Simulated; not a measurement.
# Collinear magnetic orders of SrFe2As2

Aim: find out whether SrFe2As2 carries moments, and which collinear order costs least.

Program: an electronic-structure code. Level of theory: PBE; plane-wave spin-polarised DFT, collinear, default PAW files, self-consistent single point. Results are calculated unless marked as measured.

Experimental background.

“Columnar magnetic structure coupled with orthorhombic distortion in the antiferromagnetic iron arsenide SrFe2As2” (2008, arxiv:0807.2608) reports for SrFe2As2, orthorhombic distorted ThCr2Si2-type, by neutron powder diffraction, Rietveld (undoped polycrystalline powder, 1.5 K): moment (ordered Fe moment, columnar AFM state) 1.01 ± 0.03 μB [Almost twice the moment deduced from muSR and Mössbauer spectroscopy, as the paper notes].

Most raw output is cut from this account.

In doubt: couplings from runs with rigid moments are approximate, which bears on exchange couplings and what follows from them.

## (1) Starting point

The structure is orthorhombic, space group Fmmm (No. 69). Conventional cell: a = 5.518 Å, b = 5.578 Å, c = 12.296 Å, α = 90.00°, β = 90.00°, γ = 90.00°. Nearest to Sr lie 8 As at 3.24 to 3.27 Å. Nearest to Fe lie 4 As at 2.39 Å. Nearest to As lie 4 Fe at 2.39 Å and 4 Sr at 3.24 to 3.27 Å. Farther neighbours are not listed.

Structure file:

```cif
data_structure
_symmetry_space_group_name_H-M 'Fmmm'
_symmetry_Int_Tables_number 69
_cell_length_a 5.5175
_cell_length_b 5.5783
_cell_length_c 12.2965
_cell_angle_alpha 90.000
_cell_angle_beta 90.000
_cell_angle_gamma 90.000
_cell_volume 378.47
loop_
_atom_site_label
_atom_site_type_symbol
_atom_site_symmetry_multiplicity
_atom_site_Wyckoff_symbol
_atom_site_fract_x
_atom_site_fract_y
_atom_site_fract_z
_atom_site_occupancy
Sr1 Sr 4 a 0.00000 0.00000 0.00000 1
Fe1 Fe 8 f 0.75000 0.25000 0.25000 1
As1 As 8 i 0.00000 0.00000 0.36120 1
```

## (2) Start 1: ferro ++

The first start has every moment pointing the same way.

File input.yaml:

```yaml
crystal:
  lattice:
    - [0.0, 2.78915, 6.14825]
    - [2.75875, 0.0, 6.14825]
    - [2.75875, 2.78915, 0.0]
  atoms:
    - { symbol: Sr, position: [0.0, 0.0, 0.0] }
    - { symbol: Fe, position: [0.75, 0.75, 0.75], spin: 2.8 }
    - { symbol: Fe, position: [0.25, 0.25, 0.25], spin: 2.8 }
    - { symbol: As, position: [0.3612, 0.3612, 0.6388] }
    - { symbol: As, position: [0.6388, 0.6388, 0.3612] }
magnetization:
  spin_polarized: true
kpoints:
  mp_grid: { grid: [10, 10, 10] }
hamiltonian:
  xc: pbe
scf:
  occupations: { method: fermi_dirac, width: 0.1 }
  lower_state_search: "off"
checkpoint:
  write: ground.run
  compress: false
  write_wavefunctions: false
  write_every: 100000
output:
  write_density: true
  write_potential: true
  elf: true
  volumetric_format: npy
```

On the command line:

```sh
$ dft run input.yaml --threads 4 --pin off --max-ram 8192MiB --backend cpu --events-out ev --progress --plain --runs-dir out
```

Elapsed: 4 min, on 4 threads of Arm Neoverse V2, shared host; peak memory 3.8 GiB; 16 min of CPU time.

Site moment by atom:

| atom | site moment (μB) |
| --- | --- |
| Sr1 | 0.006 |
| Fe2 | 0.714 |
| Fe3 | 0.714 |
| As4 | -0.036 |
| As5 | -0.036 |

The run ends ferromagnetic, with moments up to 0.714 μB.

Spin density in the ac plane of the conventional cell at fractional y = 0.000, with atoms of Sr and As within 0.2 Å of it.

Values in units of 1e-2 e/Å³, 24 rows by 15 columns, each cell a mean:
```
 0.0  0.0  0.0  0.0  0.0 -0.1 -0.2 -0.3 -0.2 -0.1  0.0  0.0  0.0  0.0  0.0
-0.2 -0.1  0.0  0.0 -0.1 -0.3 -0.4 -0.5 -0.5 -0.4 -0.2 -0.1  0.0 -0.1 -0.2
-0.3 -0.2 -0.1 -0.2 -0.4 -0.6 -0.4  0.0 -0.2 -0.6 -0.5 -0.2 -0.1 -0.2 -0.3
-0.3 -0.3 -0.2 -0.2 -0.6 -1.0 -0.5  0.4 -0.1 -0.9 -0.8 -0.3 -0.2 -0.2 -0.3
-0.3 -0.2 -0.1 -0.1 -0.4 -0.9 -1.1 -1.0 -1.1 -1.0 -0.6 -0.2 -0.1 -0.2 -0.3
-0.4 -0.3 -0.1 -0.1 -0.1 -0.3 -0.6 -0.7 -0.7 -0.4 -0.2 -0.1 -0.1 -0.2 -0.4
-0.9 -0.8 -0.5 -0.2 -0.1 -0.1 -0.3 -0.4 -0.3 -0.1  0.0 -0.1 -0.3 -0.6 -0.9
-0.7 -1.1 -1.0 -0.5 -0.2 -0.1 -0.2 -0.3 -0.3 -0.2 -0.1 -0.3 -0.8 -1.1 -0.8
 0.5 -0.4 -0.9 -0.5 -0.2 -0.2 -0.2 -0.3 -0.3 -0.2 -0.2 -0.4 -0.7 -0.7  0.2
-0.3 -0.5 -0.5 -0.3 -0.1 -0.1 -0.2 -0.3 -0.2 -0.1 -0.1 -0.2 -0.4 -0.5 -0.4
-0.4 -0.3 -0.2 -0.1  0.0  0.0  0.0 -0.1 -0.1  0.0  0.0  0.0 -0.1 -0.3 -0.4
-0.2 -0.1  0.0  0.0  0.1  0.0  0.1  0.0  0.1  0.0  0.0  0.1  0.0 -0.1 -0.2
-0.3 -0.2 -0.1  0.0  0.0  0.0  0.0  0.0  0.0  0.0  0.0  0.0  0.0 -0.1 -0.2
-0.5 -0.4 -0.3 -0.1  0.0  0.0 -0.1 -0.2 -0.2 -0.1  0.0 -0.1 -0.2 -0.4 -0.5
 0.0 -0.4 -0.6 -0.3 -0.2 -0.1 -0.2 -0.3 -0.2 -0.2 -0.1 -0.2 -0.5 -0.6 -0.1
 0.4 -0.6 -1.0 -0.5 -0.2 -0.2 -0.3 -0.3 -0.3 -0.2 -0.2 -0.4 -0.8 -0.9  0.0
-1.0 -1.1 -0.9 -0.4 -0.1 -0.1 -0.2 -0.3 -0.3 -0.2 -0.1 -0.2 -0.6 -1.1 -1.1
-0.7 -0.6 -0.3 -0.1 -0.1 -0.1 -0.3 -0.4 -0.4 -0.2 -0.1 -0.1 -0.2 -0.4 -0.7
-0.4 -0.2 -0.1 -0.1 -0.2 -0.5 -0.8 -0.9 -0.9 -0.6 -0.3 -0.1  0.0 -0.2 -0.3
-0.3 -0.2 -0.1 -0.2 -0.5 -1.0 -1.1 -0.7 -0.9 -1.1 -0.7 -0.3 -0.1 -0.2 -0.3
-0.3 -0.2 -0.2 -0.2 -0.5 -0.9 -0.4  0.6  0.1 -0.8 -0.7 -0.3 -0.2 -0.2 -0.3
-0.3 -0.2 -0.1 -0.1 -0.3 -0.5 -0.5 -0.3 -0.4 -0.5 -0.4 -0.2 -0.1 -0.1 -0.2
-0.1  0.0  0.0  0.0 -0.1 -0.2 -0.4 -0.4 -0.4 -0.3 -0.1  0.0  0.0  0.0 -0.1
 0.0  0.0  0.0  0.1  0.0  0.0 -0.1 -0.2 -0.2 -0.1  0.0  0.1  0.0  0.0  0.0
```
Columns run along a (5.5 Å), rows up along c (12.3 Å), edges of the conventional cell, whose origin can differ from the input's. Atoms in or near the plane, at fractional coordinates: Sr at (0.00, 0.00), Sr at (0.50, 0.50), As at (0.00, 0.36), As at (0.50, 0.86), As at (0.50, 0.14), As at (0.00, 0.64).

Valence density in the ac plane of the conventional cell at fractional y = 0.000, with atoms of Sr and As within 0.2 Å of it. It is the smooth field of the valence electrons, not physical close to the nuclei.

Values in e/Å³, 24 rows by 15 columns, each cell a mean:
```
 2  2  1  0  0  0  0  0  0  0  0  0  0  2  2
 1  1  0  0  0  0  1  1  1  0  0  0  0  0  1
 0  0  0  0  0  1  5 14  9  2  0  0  0  0  0
 0  0  0  0  0  1  7 22 14  2  0  0  0  0  0
 0  0  0  0  0  1  1  3  2  1  0  0  0  0  0
 0  0  0  0  0  0  0  0  0  0  0  0  0  0  0
 0  0  0  0  0  0  0  0  0  0  0  0  0  0  0
 7  2  1  0  0  0  0  0  0  0  0  0  0  1  5
25  7  1  0  0  0  0  0  0  0  0  0  1  3 17
 7  2  1  0  0  0  0  0  0  0  0  0  0  1  5
 1  0  0  0  0  0  1  2  2  1  0  0  0  0  0
 0  0  0  0  0  1  2  2  2  2  1  0  0  0  0
 0  0  0  0  0  1  2  2  2  2  0  0  0  0  0
 1  1  0  0  0  0  1  1  1  0  0  0  0  0  1
14  4  1  0  0  0  0  0  0  0  0  0  0  2 10
22  7  1  0  0  0  0  0  0  0  0  0  1  3 15
 3  1  0  0  0  0  0  0  0  0  0  0  0  1  2
 0  0  0  0  0  0  0  0  0  0  0  0  0  0  0
 0  0  0  0  0  0  0  0  0  0  0  0  0  0  0
 0  0  0  0  0  1  3  7  5  1  0  0  0  0  0
 0  0  0  0  0  1  8 25 16  3  0  0  0  0  0
 0  0  0  0  0  1  3  7  5  1  0  0  0  0  0
 2  1  0  0  0  0  0  1  0  0  0  0  0  1  2
 2  2  1  0  0  0  0  0  0  0  0  0  1  2  2
```
Columns run along a (5.5 Å), rows up along c (12.3 Å), edges of the conventional cell, whose origin can differ from the input's. Atoms in or near the plane, at fractional coordinates: Sr at (0.00, 0.00), Sr at (0.50, 0.50), As at (0.00, 0.36), As at (0.50, 0.86), As at (0.50, 0.14), As at (0.00, 0.64).

ELF in the ac plane of the conventional cell at fractional y = 0.000, with atoms of Sr and As within 0.2 Å of it. It is the smooth field of the valence electrons, not physical close to the nuclei.

Values, 24 rows by 15 columns, each cell a mean:
```
0.51 0.79 0.73 0.22 0.13 0.34 0.47 0.51 0.50 0.42 0.22 0.11 0.52 0.81 0.62
0.75 0.64 0.31 0.12 0.40 0.66 0.69 0.67 0.68 0.69 0.55 0.21 0.19 0.51 0.71
0.17 0.11 0.10 0.30 0.60 0.65 0.49 0.32 0.38 0.60 0.65 0.44 0.16 0.10 0.15
0.09 0.12 0.22 0.42 0.60 0.60 0.37 0.22 0.26 0.53 0.62 0.51 0.30 0.16 0.10
0.18 0.21 0.27 0.36 0.50 0.58 0.53 0.44 0.49 0.57 0.55 0.42 0.30 0.23 0.19
0.32 0.31 0.32 0.34 0.37 0.42 0.45 0.45 0.45 0.44 0.39 0.35 0.33 0.31 0.31
0.49 0.51 0.48 0.40 0.34 0.29 0.27 0.26 0.26 0.28 0.31 0.37 0.44 0.50 0.50
0.36 0.50 0.59 0.53 0.38 0.26 0.19 0.15 0.17 0.22 0.31 0.47 0.59 0.57 0.41
0.21 0.37 0.61 0.60 0.39 0.18 0.09 0.07 0.07 0.13 0.27 0.53 0.63 0.51 0.23
0.45 0.59 0.67 0.55 0.21 0.11 0.24 0.35 0.31 0.16 0.13 0.40 0.65 0.64 0.50
0.68 0.67 0.58 0.27 0.13 0.50 0.78 0.79 0.79 0.66 0.27 0.16 0.47 0.65 0.68
0.38 0.34 0.23 0.09 0.31 0.79 0.71 0.28 0.48 0.82 0.57 0.10 0.16 0.31 0.37
0.51 0.47 0.33 0.12 0.26 0.74 0.76 0.49 0.65 0.82 0.49 0.10 0.23 0.43 0.50
0.67 0.69 0.65 0.38 0.13 0.34 0.64 0.75 0.71 0.49 0.16 0.22 0.57 0.69 0.68
0.32 0.50 0.65 0.58 0.28 0.10 0.12 0.17 0.14 0.09 0.16 0.47 0.65 0.60 0.37
0.22 0.39 0.61 0.59 0.40 0.22 0.12 0.09 0.10 0.16 0.31 0.53 0.62 0.51 0.25
0.45 0.54 0.58 0.49 0.35 0.26 0.21 0.18 0.19 0.24 0.31 0.43 0.55 0.57 0.48
0.45 0.45 0.42 0.37 0.34 0.32 0.31 0.32 0.32 0.32 0.33 0.36 0.40 0.44 0.45
0.26 0.26 0.29 0.34 0.40 0.48 0.51 0.49 0.50 0.50 0.44 0.37 0.31 0.28 0.26
0.15 0.19 0.26 0.38 0.54 0.60 0.49 0.35 0.41 0.57 0.58 0.46 0.31 0.22 0.16
0.07 0.09 0.18 0.40 0.61 0.61 0.36 0.21 0.24 0.53 0.63 0.52 0.27 0.12 0.07
0.35 0.24 0.11 0.23 0.56 0.67 0.58 0.45 0.51 0.65 0.65 0.38 0.12 0.15 0.31
0.78 0.76 0.48 0.14 0.30 0.59 0.67 0.68 0.68 0.65 0.45 0.14 0.28 0.68 0.80
0.29 0.71 0.78 0.28 0.09 0.24 0.35 0.38 0.37 0.30 0.14 0.11 0.60 0.82 0.47
```
Columns run along a (5.5 Å), rows up along c (12.3 Å), edges of the conventional cell, whose origin can differ from the input's. Atoms in or near the plane, at fractional coordinates: Sr at (0.00, 0.00), Sr at (0.50, 0.50), As at (0.00, 0.36), As at (0.50, 0.86), As at (0.50, 0.14), As at (0.00, 0.64).

## (3) Start 2: antiferro q=(1/2,0,1/2) +−−+

Wavevectors q are in fractions of the reciprocal vectors of the first cell as typed.

Now an order with opposed moments, at the same cutoff and smearing.

This order needs a doubled cell of 10 atoms.

input.yaml, the sections that differ from step 2:

```yaml
crystal:
  lattice:
    - [0.0, 5.5783, 12.2965]
    - [2.75875, 0.0, 6.14825]
    - [2.75875, 5.5783, 6.14825]
  atoms:
    - { symbol: Sr, position: [0.0, 0.0, 0.0] }
    - { symbol: Sr, position: [0.5, 0.0, 0.0] }
    - { symbol: Fe, position: [0.0, 0.75, 0.75], spin: 2.8 }
    - { symbol: Fe, position: [0.5, 0.75, 0.75], spin: -2.8 }
    - { symbol: Fe, position: [0.0, 0.25, 0.25], spin: -2.8 }
    - { symbol: Fe, position: [0.5, 0.25, 0.25], spin: 2.8 }
    - { symbol: As, position: [0.8612, 0.3612, 0.6388] }
    - { symbol: As, position: [0.3612, 0.3612, 0.6388] }
    - { symbol: As, position: [0.1388, 0.6388, 0.3612] }
    - { symbol: As, position: [0.6388, 0.6388, 0.3612] }
kpoints:
  mp_grid: { grid: [5, 10, 10] }
# magnetization, hamiltonian, scf, checkpoint: as in step 2
# output: removed
```

Elapsed: 55 s, on 4 threads; peak memory 2 GiB.

Site moment by atom:

| atom | site moment (μB) |
| --- | --- |
| Sr1 | 0.00 |
| Sr2 | 0.00 |
| Fe3 | 1.94 |
| Fe4 | -1.94 |
| Fe5 | -1.94 |
| Fe6 | 1.94 |
| As7 | 0.00 |
| As8 | 0.00 |
| As9 | 0.00 |
| As10 | 0.00 |

The run ends antiferromagnetic, with moments up to 1.94 μB, 47.4 meV an atom below the first run in free energy.

## (4) Run 3 (antiferro q=(0,0,1/2) +−+−)

The density is converged from the given moments; the state reached depends on that start.

This order needs a doubled cell of 10 atoms.

This run holds the same structure in another cell (a 13.503 → 6.751 Å, c 8.748 → 7.846 Å, α 39.6 → 73.3°, β 25.4 → 72.9°).

input.yaml, the sections that differ from step 3:

```yaml
crystal:
  lattice:
    - [0.0, 2.78915, 6.14825]
    - [2.75875, 0.0, 6.14825]
    - [5.5175, 5.5783, 0.0]
  atoms:
    - { symbol: Sr, position: [0.0, 0.0, 0.0] }
    - { symbol: Sr, position: [0.0, 0.0, 0.5] }
    - { symbol: Fe, position: [0.75, 0.75, 0.375], spin: 2.8 }
    - { symbol: Fe, position: [0.75, 0.75, 0.875], spin: -2.8 }
    - { symbol: Fe, position: [0.25, 0.25, 0.125], spin: 2.8 }
    - { symbol: Fe, position: [0.25, 0.25, 0.625], spin: -2.8 }
    - { symbol: As, position: [0.3612, 0.3612, 0.3194] }
    - { symbol: As, position: [0.3612, 0.3612, 0.8194] }
    - { symbol: As, position: [0.6388, 0.6388, 0.1806] }
    - { symbol: As, position: [0.6388, 0.6388, 0.6806] }
kpoints:
  mp_grid: { grid: [10, 10, 5] }
# magnetization, hamiltonian, scf, checkpoint: as in step 3
```

Elapsed: 86 s, on 4 threads; peak memory 4.3 GiB; 5.7 min of CPU time.

Site moment by atom:

| atom | site moment (μB) |
| --- | --- |
| Sr1 | 0.00 |
| Sr2 | 0.00 |
| Fe3 | 1.76 |
| Fe4 | -1.76 |
| Fe5 | 1.76 |
| Fe6 | -1.76 |
| As7 | -0.02 |
| As8 | 0.02 |
| As9 | -0.02 |
| As10 | 0.02 |

The run ends antiferromagnetic, with moments up to 1.76 μB, 24.5 meV an atom below the first run in free energy.

## (5) Run 4 (antiferro +−)

A self-consistent run from these starting moments shows which magnetic state they lead to.

input.yaml, the sections that differ from step 4:

```yaml
crystal:
  lattice:
    - [0.0, 2.78915, 6.14825]
    - [2.75875, 0.0, 6.14825]
    - [2.75875, 2.78915, 0.0]
  atoms:
    - { symbol: Sr, position: [0.0, 0.0, 0.0] }
    - { symbol: Fe, position: [0.75, 0.75, 0.75], spin: 2.8 }
    - { symbol: Fe, position: [0.25, 0.25, 0.25], spin: -2.8 }
    - { symbol: As, position: [0.3612, 0.3612, 0.6388] }
    - { symbol: As, position: [0.6388, 0.6388, 0.3612] }
kpoints:
  mp_grid: { grid: [10, 10, 10] }
# magnetization, hamiltonian, scf, checkpoint: as in step 4
```

Run time: 73 s. Hardware: 4 threads; peak memory 1.2 GiB; 4.8 min of CPU time.

The run ends antiferromagnetic, with moments up to 1.76 μB, 23.2 meV an atom below the first run in free energy.

## (6) Start 5: antiferro q=(1/2,1/2,0) +−+−

This order needs a doubled cell of 10 atoms.

input.yaml, the sections that differ from step 5:

```yaml
crystal:
  lattice:
    - [0.0, 5.5783, 12.2965]
    - [2.75875, 2.78915, 12.2965]
    - [2.75875, 2.78915, 0.0]
  atoms:
    - { symbol: Sr, position: [0.0, 0.0, 0.0] }
    - { symbol: Sr, position: [0.5, 0.0, 0.0] }
    - { symbol: Fe, position: [0.0, 0.75, 0.75], spin: 2.8 }
    - { symbol: Fe, position: [0.5, 0.75, 0.75], spin: -2.8 }
    - { symbol: Fe, position: [0.0, 0.25, 0.25], spin: 2.8 }
    - { symbol: Fe, position: [0.5, 0.25, 0.25], spin: -2.8 }
    - { symbol: As, position: [0.0, 0.3612, 0.6388] }
    - { symbol: As, position: [0.5, 0.3612, 0.6388] }
    - { symbol: As, position: [0.0, 0.6388, 0.3612] }
    - { symbol: As, position: [0.5, 0.6388, 0.3612] }
kpoints:
  mp_grid: { grid: [5, 10, 10] }
# magnetization, hamiltonian, scf, checkpoint: as in step 5
```

Run time: 42 s. Hardware: 4 threads; peak memory 2.1 GiB; 2.8 min of CPU time.

The run ends antiferromagnetic, with moments up to 1.71 μB, 17.8 meV an atom below the first run in free energy.

## (7) Order 6, typed as antiferro q=(0,1/2,1/2) +−−+

This order needs a doubled cell of 10 atoms.

This run holds the same structure in another cell (a 13.503 → 6.751 Å, b 12.907 → 13.478 Å, c 3.923 → 8.719 Å, α 72.3 → 25.5°, β 72.9 → 39.3°, γ 16.9 → 33.8°).

input.yaml, the sections that differ from step 6:

```yaml
crystal:
  lattice:
    - [0.0, 2.78915, 6.14825]
    - [5.5175, 0.0, 12.2965]
    - [5.5175, 2.78915, 6.14825]
  atoms:
    - { symbol: Sr, position: [0.0, 0.0, 0.0] }
    - { symbol: Sr, position: [0.0, 0.5, 0.0] }
    - { symbol: Fe, position: [0.75, 0.0, 0.75], spin: 2.8 }
    - { symbol: Fe, position: [0.75, 0.5, 0.75], spin: -2.8 }
    - { symbol: Fe, position: [0.25, 0.0, 0.25], spin: -2.8 }
    - { symbol: Fe, position: [0.25, 0.5, 0.25], spin: 2.8 }
    - { symbol: As, position: [0.3612, 0.8612, 0.6388] }
    - { symbol: As, position: [0.3612, 0.3612, 0.6388] }
    - { symbol: As, position: [0.6388, 0.1388, 0.3612] }
    - { symbol: As, position: [0.6388, 0.6388, 0.3612] }
kpoints:
  mp_grid: { grid: [10, 5, 10] }
# magnetization, hamiltonian, scf, checkpoint: as in step 6
```

The job ended after 50 s (4 threads; peak memory 2 GiB; 3.3 min of CPU time).

The run ends antiferromagnetic, with moments up to 1.96 μB, 45.3 meV an atom below the first run in free energy.

## (8) The states side by side

Lowest of the starts tried; no proof of the ground state. Ranking, by row:

| typed order | final state | order kept | energy over the lowest (meV an atom) | energy (meV a magnetic atom) | largest moment (μB) | net moment (μB a cell) | atoms |
| --- | --- | --- | --- | --- | --- | --- | --- |
| antiferro q=(1/2,0,1/2) +--+ | antiferromagnetic | yes | 0 | 0 | 1.944 | 0 | 10 |
| antiferro q=(0,1/2,1/2) +--+ | antiferromagnetic | yes | 2.145 | 5.363 | 1.956 | 0 | 10 |
| antiferro q=(0,0,1/2) +-+- | antiferromagnetic | yes | 22.93 | 57.34 | 1.762 | 0 | 10 |
| antiferro +- | antiferromagnetic | yes | 24.25 | 60.64 | 1.759 | 0 | 5 |
| antiferro q=(1/2,1/2,0) +-+- | antiferromagnetic | yes | 29.61 | 74.01 | 1.715 | 0 | 10 |
| ferro ++ | ferromagnetic | yes | 47.43 | 118.6 | 0.714 | 1.388 | 5 |

## (9) Check by the couplings

Couplings from a run on the lowest state (rigid moments), the nearest shells, then any above a tenth of the largest J:

| pair | distance (Å) | mean J (meV) | range within the shell (meV) |
| --- | --- | --- | --- |
| Fe–Fe | 2.76 | 1.60 | 0 |
| Fe–Fe | 2.79 | -24.0 | 0 |
| Fe–Fe | 3.92 | -10.8 | 0 |
| Fe–Fe | 5.52 | -1.07 | 0 |
| Fe–Fe | 5.58 | -2.77 | 0 |
| Fe–Fe | 6.15 | -2.21 | 0 |
| Fe–Fe | 6.18 | 0.157 | 0 |
| Fe–Fe | 6.22 | 1.72 | 0 |

With E = −Σ J e·e over ordered pairs, summed pair by pair out to 10.31 Å, the orders cost (meV a magnetic atom):

| typed order | self-consistent | from the couplings |
| --- | --- | --- |
| antiferro q=(1/2,0,1/2) +--+ | 0.0 | 0.0 |
| antiferro q=(0,1/2,1/2) +--+ | 5.4 | 109.9 |
| antiferro q=(0,0,1/2) +-+- | 57.3 | 79.2 |
| antiferro +- | 60.6 | 91.7 |
| antiferro q=(1/2,1/2,0) +-+- | 74.0 | 105.9 |
| ferro ++ | 118.6 | 175.5 |

## (10) Results

```json
{
 "lowest state found": "antiferromagnetic (typed antiferro q=(1/2,0,1/2) +−−+)",
 "largest site moment in that state": "1.94 μB",
 "net moment a cell in that state": "0 μB",
 "next state": "antiferromagnetic, 5.36 meV a magnetic atom higher"
}
```

In words: Of the runs that finished, the antiferromagnetic state from the start «antiferro q=(1/2,0,1/2) +−−+» lies lowest, with moments up to 1.94 μB, 5.4 meV a magnetic atom below the next, another antiferromagnetic state. A coupling run on the lowest state with moments reads a negative rotation (-41 meV a cell at q = (0.00, -0.50, -0.50) of its cell, a point of a coarse mesh), so another order, collinear or not, may lie lower; for orders in the ranking the self-consistent energies outweigh this reading. The couplings rank the orders otherwise than the self-consistent runs; why was not tested.

To bear in mind: Only free energies at a smearing of 0.1 eV are compared; with states at the Fermi level the differences shift at zero width. Only 6 distinct end states were reached, which is no proof of the ground state: further patterns and wavevectors are not in the ranking. Computed site moments are spin alone, inside a sphere; measured ones hold the orbital part as well. The cell is a database entry; whether it is the phase that this substance takes at low temperature was not checked, so the results belong to this structure alone. The program's own search for lower states was off in the run that this rests on.

Computed beside measured:

```
        quantity  measured             PBE
moment (Fe) (μB)      1.01  1.94 (+92.5 %)
```

Measured values from arxiv:0807.2608 (2008).

**Verdict.** The moment is off by +92.5 %. No cell relaxation is part of this session.

[Logs and program files are shortened in this print: banners, set-up blocks, solver, clock and traceback lines can be left out without a mark of their own.]

[Logs are printed without paths, hosts, clocks, repeated set-up lines and the standing remarks that a program may print on its own settings, such as how far it seeks lower states.]

[Hosts, paths, dates, database ids (printed as entryN), source tags and the programs' standing remarks are cut or masked in the printed files.]

[Where a cell is said to come from a database of computed structures, the database is the Materials Project.]
